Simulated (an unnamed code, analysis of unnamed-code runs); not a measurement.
# Sn_Ca in CaO (Fm-3m), charge +1, part 2 of 2

Aim: the structure, spin and electronic states of Sn_Ca in CaO (Fm-3m) with charge +1. The model is a cell of 64 host atoms with 1 Ca taken out and 1 Sn put in.

unnamed code; plane-wave PAW DFT, LDA; relaxation and single points of a defect supercell at fixed charge in a uniform background.

So far: Set-up; Relaxation, LDA.

## (3) Single point on the relaxed structure

Level of this step: plane-wave PAW DFT, LDA; single point of a charged defect supercell on the structure relaxed with LDA (unnamed code).

The relaxed structure is kept and the sampling changed to a 2×2×2 shifted mesh. This run also reports how far each state near the gap is spread, and the spin density at the nuclei.

The sampling is now a 2×2×2 shifted mesh.

The input, qp1_M1.point/input.yaml:

```yaml
crystal:
  checkpoint: "../qp1_M1.relax_smeared.run"
  host: checkpoint
total_charge: 1
basis:
  ecutwfc: 420
  xc_grid: 2
hamiltonian:
  xc: lda
kpoints:
  mp_grid: { grid: [2, 2, 2], shift: [0.5, 0.5, 0.5] }
magnetization:
  spin_polarized: true
  initial_magnetization: 1
  spin_locking: { lock_magnetization: hard }
scf:
  occupations: { method: fermi_dirac, width: 0.01 }
  max_iter: 100
output:
  forces: true
  eigenvalues: true
  charged_corrections:
    epsilon: 3.86
    static_epsilon: 15.75
    defect_position: [0.5, 0.5, 0.5]
  eigenstates: { localisation: true }
  populations: true
  efg: {}
  band_densities: [{ bands: [v1, v1] }, { bands: [c1, c1] }]
  write_density: true
  write_potential: true
  volumetric_format: npy
  elf: true
checkpoint:
  write: "../qp1_M1.point.run"
  compress: false
  write_wavefunctions: false
  write_every: 100000
```

On the command line:

```
$ dft run input.yaml --threads 8 --pin off --max-ram 14131MiB --backend cpu --events-out ev --progress --plain --runs-dir out
```

Numbers of over 12 decimals in the logs are rounded to 6 here.

The program printed:

```text
[...]
Warning: at least one further symmetry operation maps every atom of the structure, as the run holds it, onto an atom to within 3.55e-5 (fractional), and is not used: no operation is sought that the atoms, as the run holds them, miss by more than 2.00e-5, [...]
crystal.checkpoint: the structure is that of <dir>, a `relax` run, at its step 5: its result, under lda at a charge of 1 e; 64 atoms read, 1 with a starting moment; this run starts in the magnetic order that was found there; [...]
Sn: output.efg is read without spin–orbit coupling, which moves field gradients at and beside such atoms by some per cent and up to a factor of two; PAW files take it under magnetization.noncollinear and magnetization.spin_orbit
[...]
Crystal: 64 atoms, lattice volume = 834.786 Å³
Basis set: ecut = 420 eV, 16279 PW (Γ), exchange–correlation on 128×128×128 points (8 copies of the dense FFT grid, shifted against one another)
Bands: 322, of which v1, the nominal top of the filled ones, is band 258 counted from 1 (257 counted from 0)
Symmetry: 1 space group operations
[...]
k-points: 4 of 8 (time reversal used)
[...]
Starting moments: Σ|m| = 1 μB on 1 of 64 sites
[...]
SCF iter   1: F=—  HF=-78759.298616 eV  |F-HF|=—  |Δ(HF+E_count)|=         —  Δρ=5.80e-2 (↑5.80e-2 ↓5.68e-2)  dr2=1.45e2  dr2_m=6.43e-1  M=1.000 μB ∫|m|=1.021 μB  β_m=0.30  ethr=3.10e-3  ⟨swp⟩=7.9  Hψ=11879  notcnv=0  defer=332
[...]
SCF iter  12: F=-78724.809740 eV  HF=-78724.809740 eV  |F-HF|=3.25e-8  |Δ(HF+E_count)|=   2.24e-9  Δρ=1.16e-6 (↑1.13e-6 ↓1.16e-6)  dr2=3.79e-8  dr2_m=5.12e-11  M=1.000 μB ∫|m|=1.109 μB  ethr=1.36e-11  ⟨swp⟩=7.0  Hψ=12648  notcnv=0
SCF 1 converged in 12 iterations: F = -78724.809740 eV  dr2 = 3.79e-8
[...]
SCF converged after 12 iterations
Stability checked in part: among states of this total moment the steps that led to this state did not find it unstable. No probe was made; neither looks for a lower state of another moment (fixed_total_moment; see scf.lower_state_search)
Magnetization: 1.0000 μB (258.0000 up, 257.0000 down)
Absolute magnetization: 1.0580 μB (∫|ρ↑−ρ↓|, with the PAW one-centre terms)
[...]
Per-site moments (μB) at R_I (Å): [(-1.2291151675040734e-6, 0.973016), (-1.3883273867739575e-5, 0.968495), (-1.3901956444906495e-5, 0.968449), [... 61 left out ...]
Free energy (F): -78724.809740 eV
[...]
Internal energy: -78724.809740 eV  (E = F + TS)
E sigma→0 (E₀):  -78724.809740 eV
Fermi energy:    10.492306 (↑ 11.263039, ↓ 9.254247) eV
[...]
--- Forces (eV/Å), atoms counted from 1 ---
  atom   1  Ca     0.00062871    -0.00135484     0.00102709
  atom   2  Ca     0.00139418     0.01022118     0.01314939
  [... 28 atoms left out ...]
  atom  31  O     -0.10161522     0.00069427     0.00020765
  [... 12 atoms left out ...]
  atom  44  Ca    -0.04010570     0.03866785     0.00065653
  [... 1 atom left out ...]
  atom  46  O     -0.00045888    -0.09681628    -0.00027676
  [... 6 atoms left out ...]
  atom  53  O     -0.00050885     0.00039254    -0.09912267
  [... 3 atoms left out ...]
  atom  57  Sn     0.00094819    -0.00030199    -0.00043468
  [... 1 atom left out ...]
  atom  59  Ca    -0.04077986     0.00126964    -0.03983008
  atom  60  Ca    -0.03950017    -0.04119772     0.00143399
  atom  61  O     -0.00007436     0.00013091     0.09912717
  atom  62  O     -0.00054247     0.10063414    -0.00029858
  atom  63  O      0.09815096    -0.00020156    -0.00018159
  [... 1 atom left out ...]
  max |Σ_I F_I| component: 3.28e-5 eV/Å
--- PAW observables at the nuclei: V_zz in 10²¹ V/m², potentials from the cell's mean, atoms counted from 1 ---
  [... 60 lines on atoms farther from the defect left out ...]
  atom  31  O  V_zz =    +4.954942   η = 0.0002   by run symmetry: allowed
            electrostatic potential = -624.588038 V   contact ρ = 2125.509810 e/Å³   contact ρ_s (e/Å³): all electrons +0.764633, valence +0.898432
  [... 24 lines on atoms farther from the defect left out ...]
  atom  44  Ca V_zz =    -0.574308   η = 0.7571   by run symmetry: allowed
[...]
atom  46  O  V_zz =    +4.935216   η = 0.0001   by run symmetry: allowed
[...]
atom  53  O  V_zz =    +4.945231   η = 0.0002   by run symmetry: allowed
[...]
atom  57  Sn V_zz =    -0.008867   η = 0.5681   by run symmetry: allowed
[...]
atom  59  Ca V_zz =    -0.573888   η = 0.7645   by run symmetry: allowed
[...]
atom  60  Ca V_zz =    -0.573131   η = 0.7723   by run symmetry: allowed
[...]
atom  61  O  V_zz =    +4.944092   η = 0.0001   by run symmetry: allowed
[...]
atom  62  O  V_zz =    +4.953310   η = 0.0001   by run symmetry: allowed
[...]
atom  63  O  V_zz =    +4.936237   η = 0.0003   by run symmetry: allowed
[...]
--- Charged-cell corrections in eV (Makov–Payne, q = +1.000 e, ε = 3.860 of the electrons, 15.750 with the ions) ---
[...]
E_corr1          = +0.562058  (monopole, q²α_M/2εL)
  F Makov-Payne    = n/a  (the rows are of the electrons' constant alone; dft place-levels tells what screens the charge)
[...]
--- Band table (eV; the first three rows and the last of 8) ---
[...]
[... further k-points left out ...]
--- Löwdin populations: 64 sites ---
  site symbol       q [e]    m [muB]
     0     Ca      8.3555     0.0000
     1     Ca      8.3552     0.0001
  [... 28 atoms left out ...]
    30      O      7.1465     0.0925
  [... 12 atoms left out ...]
    43     Ca      8.3493     0.0023
  [... 1 atom left out ...]
    45      O      7.1470     0.0928
  [... 6 atoms left out ...]
    52      O      7.1468     0.0927
  [... 3 atoms left out ...]
    56     Sn     13.0780     0.3349
  [... 1 atom left out ...]
    58     Ca      8.3493     0.0023
    59     Ca      8.3493     0.0023
    60      O      7.1468     0.0926
    61      O      7.1465     0.0924
    62      O      7.1470     0.0928
  [... 1 atom left out ...]
  spilling = 0.019634 (of n_electrons = 515.000000)
--- Band densities, each state counted as filled ---
  window                                       electrons  max residual (eV)  cut levels
  bands: [v1, v1]                    1.000000 + 1.000000             3.8e-4           0
  bands: [c1, c1]                    1.000000 + 1.000000             1.7e-4           8
```

Wall time 2.7 min (8 threads of Arm Neoverse V1, shared host); peak memory 8.4 GiB; 19 min of CPU time.

The column dr2 measures how far the density is from self-consistency, as an energy; F and HF (Harris–Foulkes) agree once it is small.

Under LDA at a 2×2×2 shifted mesh the largest force component on this structure is 0.10 eV/Å, so it isn't at rest in these settings.

States next to the filling edge at the first k-point, on the run's own zero (eigenstates.tsv). The participation number counts the atoms that a state is spread over, of 64; bands count from 0.

```
spin  band  energy (eV)  occupation  participation  largest share on  share
down   251        7.649        1.00           29.0                O7   0.06
down   252        7.712        1.00           27.6                O8   0.07
down   253        7.712        1.00           27.6                O8   0.07
down   254        7.723        1.00           30.1               O40   0.05
down   255        7.881        1.00           31.5                O6   0.05
down   256        7.881        1.00           31.5                O5   0.05
down   257       10.621        0.00            7.2              Sn57   0.29
down   258       12.179        0.00           55.4               Ca9   0.02
down   259       12.180        0.00           55.4              Ca17   0.02
down   260       12.180        0.00           55.8               Ca1   0.02
down   261       12.709        0.00           53.4              Ca17   0.03
  up   252        7.704        1.00           27.1                O8   0.07
  up   253        7.704        1.00           27.1                O8   0.07
  up   254        7.719        1.00           30.0               O40   0.05
  up   255        7.874        1.00           30.7                O6   0.05
  up   256        7.875        1.00           30.7                O5   0.05
  up   257       10.364        1.00            7.1              Sn57   0.29
  up   258       12.173        0.00           55.9               Ca9   0.02
  up   259       12.174        0.00           55.5              Ca17   0.02
  up   260       12.174        0.00           55.5              Ca33   0.02
  up   261       12.703        0.00           53.5              Ca17   0.03
  up   262       12.703        0.00           53.5               Ca9   0.03
```

Under LDA at the first k-point of a 2×2×2 shifted mesh, the highest filled state is spin up, spread over 7 of 64 atoms, and the lowest empty one, 0.26 eV above it, is spin down, spread over 7 of 64 atoms.

Löwdin populations of the atoms near the centre, and their excess over far atoms of the same element, which can also hold differences between inequivalent host sites (the log counts sites from 0):

```
atom  distance from the centre (Å)  electrons  excess
Sn57                          0.01     13.078       -
 O63                          2.30      7.147  -0.161
 O62                          2.30      7.147  -0.162
 O61                          2.30      7.147  -0.162
 O53                          2.31      7.147  -0.162
 O46                          2.31      7.147  -0.161
 O31                          2.31      7.146  -0.162
Ca59                          3.35      8.349  -0.006
```

The largest moments in the atoms' spheres: Sn57 0.18, O63 0.09, O46 0.09, O53 0.09, O61 0.09, O31 0.09 μB.

Contact couplings A = (2/3) μ0 ge μB gN μN ρs / (2S h), for each element's most abundant magnetic isotope:

```
atom  isotope  distance from the centre (Å)  contact spin density (e/Å³)   A (MHz)
Sn57    119Sn                          0.01                         85.1  -21128.7
 O63      17O                          2.30                        0.766     -68.8
 O46      17O                          2.31                        0.766     -68.8
 O53      17O                          2.31                        0.765     -68.7
 O61      17O                          2.30                        0.765     -68.7
 O31      17O                          2.31                        0.765     -68.7
 O62      17O                          2.30                        0.764     -68.6
Ca25     43Ca                          4.70                        0.258     -11.5
Ca49     43Ca                          4.71                        0.258     -11.5
Ca41     43Ca                          4.71                        0.257     -11.5
```

Spin density in the ac plane at fractional y = 0.500, through the centre, with atoms of Ca and O and Sn within 0.45 Å of it.

Ten even steps from '_' (-0.14 e/Å³) to '@' (0.28 e/Å³), each cell a mean:
```
----------------------------------------------------
----------------------------------------------------
----------------------------------------------------
----------------------------------------------------
------------------------==++------------------------
------------------------==++------------------------
------------------------##@@==----------------------
------------------------==++------------------------
----------------------------------------------------
----------------------========----------------------
--------------==----======--====----==--------------
----------++++@@++--====..__--==--==%%##**==--------
----------====**==--====::..--==----**++====--------
----------------------==========--------------------
----------------------------------------------------
----------------------------------------------------
------------------------**%%==----------------------
------------------------++##==----------------------
------------------------==**------------------------
------------------------====------------------------
----------------------------------------------------
----------------------------------------------------
----------------------------------------------------
----------------------------------------------------
```
Columns run along a (9.4 Å), rows up along c (9.4 Å). Atoms in or near the plane, at fractional coordinates: Ca at (0.00, 0.00), Ca at (0.25, 0.25), O at (0.00, 0.25), O at (0.25, 0.00), Ca at (0.00, 0.50), Ca at (0.25, 0.75), O at (0.00, 0.75), O at (0.25, 0.50), Ca at (0.50, 0.00), Ca at (0.75, 0.25), O at (0.50, 0.26), O at (0.75, 0.00), Sn at (0.50, 0.50), Ca at (0.75, 0.75) and more.

Valence density in the ac plane at fractional y = 0.500, through the centre, with atoms of Ca and O and Sn within 0.45 Å of it. It is the smooth field of the valence electrons, not physical close to the nuclei.

Ten even steps from '_' (0 e/Å³) to '@' (14 e/Å³), each cell a mean:
```
--::______..----______..----::______..--::______..--
..______________________....______________________..
____________________________________________________
____________________________________________________
::________..::::________....________..::::________..
==::______--==--..____..--==::______::====..____..--
--..______::----..______--==::______::----..______--
____________..____________..__________....__________
____________________________________________________
____________________________________________________
::..________::..________::--..______..::..________::
==::______..====..____::##@@==______::==--______..==
--::______..----..____..++##--______::--::______..--
..______________________....______________________..
____________________________________________________
____________________________________________________
::..______..::..________..::..______..::::________..
==::______::==--..____..====::______::====..____..--
--..______::==--..______::--..______::==--..______::
____________....______________________....__________
____________________________________________________
____________________________________________________
::..________::..________::::..______..::..________::
==::______::==--..____..====::______::==--..____..==
```
Columns run along a (9.4 Å), rows up along c (9.4 Å). Atoms in or near the plane, at fractional coordinates: Ca at (0.00, 0.00), Ca at (0.25, 0.25), O at (0.00, 0.25), O at (0.25, 0.00), Ca at (0.00, 0.50), Ca at (0.25, 0.75), O at (0.00, 0.75), O at (0.25, 0.50), Ca at (0.50, 0.00), Ca at (0.75, 0.25), O at (0.50, 0.26), O at (0.75, 0.00), Sn at (0.50, 0.50), Ca at (0.75, 0.75) and more.

ELF in the ac plane at fractional y = 0.500, through the centre, with atoms of Ca and O and Sn within 0.45 Å of it. It is the smooth field of the valence electrons, not physical close to the nuclei.

Ten even steps from '_' (0.00) to '@' (0.85), each cell a mean:
```
@@@@**::##@@##%%@@==::@@@@@@@@**::##@@##%%@@==::@@@@
@@##::..++%%@@@@##--..++%%@@##::..**%%@@@@##--..++%%
....____..::::::::..____..::..____..::::::::______..
**++--__..==++++::__..==++++++--__..--++++::__..++**
@@@@**..++@@@@@@##::--%%@@@@@@**..==@@@@@@%%::--%%@@
==%%##::##@@%%@@@@--==@@##++@@##::**@@@@@@@@--==@@##
##@@##::**@@@@@@%%::==@@%%**@@##::++@@@@@@@@--==@@%%
@@%%**..::##@@%%==__--##%%%%%%++..::##@@%%++..--%%@@
--::..____......____..::--==--::____......____..::::
++--..__--++****==::::::--::--::..--**##**==..__::==
@@@@==..**@@@@@@%%==::--....::--::**@@@@@@%%--::%%@@
@@@@##..**@@++**%%++::::______::--##%%==##%%----@@@@
@@@@**..**@@##%%%%++::::____..----##%%##%%%%----@@@@
@@##::..++%%@@@@##--::--::::----::++%%@@@@##::..++%%
....____..::::::::....::::::::::....::--::..______..
****==__..--++==..__::==****++--____--++==::__::++**
@@@@##..==@@@@@@##..--%%@@%%@@**..==@@@@@@##::--%%@@
==%%##::##@@@@@@@@--==@@##==@@##::**@@@@@@@@--==@@##
##@@##::**@@@@@@@@::==@@%%##@@##::**@@@@@@@@--==@@%%
@@%%++..--%%@@%%++..::##%%%%%%++..::##@@@@++..--##@@
::::..____..::..______..::::....____..::..______::::
++--..__--++****++::__::++++--..__--******++..__::++
@@@@==..**@@@@@@%%==::##@@@@@@==..##@@@@@@%%--::##@@
@@@@**::##@@==**@@==--@@@@@@@@**::##%%==##@@==--@@@@
```
Columns run along a (9.4 Å), rows up along c (9.4 Å). Atoms in or near the plane, at fractional coordinates: Ca at (0.00, 0.00), Ca at (0.25, 0.25), O at (0.00, 0.25), O at (0.25, 0.00), Ca at (0.00, 0.50), Ca at (0.25, 0.75), O at (0.00, 0.75), O at (0.25, 0.50), Ca at (0.50, 0.00), Ca at (0.75, 0.25), O at (0.50, 0.26), O at (0.75, 0.00), Sn at (0.50, 0.50), Ca at (0.75, 0.75) and more.

From the caveats of place-levels on the LDA run of this state at a 2×2×2 shifted mesh, each cut to its opening words:

- charge +1 (1 μB): it set out from the moments of a save, which an earlier run chose

## (4) What came out

* charge: +1
* total moment: 1.00 μB, locked in the input
* energy gained in the first finished relaxation of this state as set up: 0.99 eV, from the randomly displaced start
* largest displacement from the ideal sites: 0.05 Å
* neighbours of Sn57: O 2.30, O 2.30, O 2.30, O 2.30, O 2.31, O 2.31 Å
* correction by place-levels, image charge and alignment (LDA): 0.24 eV
* move of Sn57 off its site: 0.00 Å
* highest filled state at the first k-point: spin up, spread over 7 of 64 atoms
* lowest empty state at the first k-point: 0.26 eV above it, spin down, spread over 7 of 64 atoms
* largest moment in an atom's sphere: 0.18 μB on Sn57
* largest contact hyperfine coupling: -21129 MHz (119Sn, Sn57)

**Reading.** At charge +1 the cell relaxes by 0.99 eV from its start (a figure that depends in part on that start) in its first finished relaxation; after the last one (LDA) atoms stand up to 0.05 Å from the ideal sites; at the first k-point the highest filled state is spread over 7 of 64 atoms and the lowest empty one lies 0.26 eV above it. place-levels (LDA) holds charge +1 at 1 μB, and puts (+1/0) at 1.91 eV above the valence top, with a gap of 3.45 eV. The energy fell by 0.992 eV from the randomly displaced start; against the sites as typed, O31 ends farthest off, by 0.05 Å, once the mean shift is taken out. Against a neutral run at the same places, place-levels reads the difference in charge as narrow (1.13 Å where it is widest against the cell, wide from 1.63 Å); the carrier so read can be that of either run. Limits: LDA makes the gap too small and tends to spread out bound carriers; spin–orbit coupling, which can matter with heavy atoms, is left out; force components of up to 0.10 eV/Å remain in a run at the final settings.

[Logs are printed without paths, hosts, clocks, repeated set-up lines and the standing remarks that a program may print on its own settings, such as how far it seeks lower states.]

[Hosts, paths, dates, database ids (printed as entryN), source tags and the programs' standing remarks are cut or masked in the printed files.]

[A defect's name tells the site on which it was built; relaxed atoms can leave that site.]

[For some hosts the program warned that the k-mesh of the response run may be too coarse for force constants and the static dielectric constant; such warnings are not shown here.]
